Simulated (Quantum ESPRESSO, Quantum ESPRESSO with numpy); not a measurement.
# CaS (Oldhamite): hole mobility, acoustic against temperature, fitted and tested on a withheld row

The database entry behind the starting cell differs from later determinations by our own check (0.1 to 0.3 % short, probably kX units), so it need not match the best structure at ambient conditions.

System: CaS (Oldhamite), 1 Ca and 1 S in the cell, space group Fm-3m. Cell as run: a = 4.021, b = 4.021, c = 4.021 Å, angles 60.0, 60.0, 60.0°, 2 atoms. From the study “CaS (Oldhamite): polar coupling, polarons and model mobilities”.

Method: DFT PBE, scalar-relativistic, plane waves, GBRV ultrasoft pseudopotentials (Quantum ESPRESSO 7.5). Settings shared by all rows: cutoff 40 Ry, fixed occupations. The continuum model cannot tell whether a carrier traps itself on a few atoms, as holes do in many halides and oxides. Two models stand side by side: the polaron model dresses the carrier and counts polar modes alone, while the relaxation-time model keeps the bare mass and adds acoustic and impurity scattering, so their mobilities need not agree. Hellwarth's formula also reads low where kT is well under the phonon energy, by about 3kT/2ħω. These are closed-form models on parabolic, isotropic bands, good for trends.

Models at n = N_ionised = 1e16 cm^-3; no intervalley or optical deformation scattering.

Results; the value marked ? is withheld:

```csv
temperature (K),"hole mobility, acoustic (cm²/Vs)"
100,2310
150,1250
200,815
300,444
400,?
500,206
700,124
```

**Question.** Fit the rows given and predict the hole mobility, acoustic at temperature = 400 K.

**Law.** Phonon-limited mobilities often follow a power of the temperature over a limited range, a straight line of ln μ against ln T. Only rows from 200 K up are used. In symbols, ln μ = c0 + c1 ln T, with hole mobility, acoustic in cm²/Vs.

**Fit.** Least squares on 4 rows: the means are 5.94195 for ln T and 5.7368 for ln μ; the sums about the means are Sxx = 0.916402 and Sxy = -1.37729. So c1 = Sxy/Sxx = -1.5029 and c0 = 5.7368 − c1 × 5.94195 = 14.667.

```
temperature (K)    ln T    ln μ  computed    fit  computed − fit
            200  5.2983  6.7032       815  815.8            -0.8
            300  5.7038  6.0958       444  443.5             0.5
            500  6.2146  5.3279       206  205.8             0.2
            700  6.5511  4.8203       124  124.1            -0.1
```

The exponent is c1 = -1.5, so μ goes as T^-1.5 over this range. This recovers the T^(−3/2) law that the deformation-potential formula has built in.

**Prediction.** At temperature = 400 K, ln T = 5.9915, the fit gives ln μ = 5.6624, so the law predicts 287.8 cm²/Vs. The computed value is 288 cm²/Vs, within one unit of its last digit of the prediction. The row lies between fitted rows, so this is an interpolation.

Wall times in the study that this comes from, which may hold more runs than are used here (PBE, CaS, 2 atoms, cutoff 40 Ry), on shared hosts:

| program | run | k-mesh | dense mesh | hardware | runs | wall time |
| --- | --- | --- | --- | --- | --- | --- |
| Quantum ESPRESSO's pw.x | SCF | 6×6×6 | – | 4 MPI ranks of Intel Xeon Platinum 8488C (Sapphire Rapids) | 7 | 3 to 4.1 s each |
| Quantum ESPRESSO's pw.x | SCF | 8×8×8 | – | 4 MPI ranks of Intel Xeon Platinum 8488C (Sapphire Rapids) | 1 | 4.7 s |
| Quantum ESPRESSO's pw.x | states at fixed density | 20×20×20 | 20×20×20 | 4 MPI ranks of Intel Xeon Platinum 8488C (Sapphire Rapids) | 1 | 11 s |
| Quantum ESPRESSO's pw.x | bands at fixed density | – | – | 4 MPI ranks of Intel Xeon Platinum 8488C (Sapphire Rapids) | 8 | 1.9 to 5.9 s each |
| Quantum ESPRESSO's ph.x | phonons by linear response | 8×8×8 | – | 4 MPI ranks of Intel Xeon Platinum 8488C (Sapphire Rapids) | 1 | 37 s |
| Quantum ESPRESSO's dynmat.x | zone-centre modes, IR and Raman | 8×8×8 | – | 1 thread of Intel Xeon Platinum 8488C (Sapphire Rapids) | 2 | 0.64 to 0.67 s each |

Each time is that of one step. Some steps read the files of earlier runs, which need not all be listed here.

[Launcher and loader lines and one remark on files are left out of these logs.]

[Logs are printed without paths, hosts, clocks, repeated set-up lines and the standing remarks that a program may print on its own settings, such as how far it seeks lower states.]

[Hosts, paths, dates, database ids (printed as entryN), source tags and the programs' standing remarks are cut or masked in the printed files.]
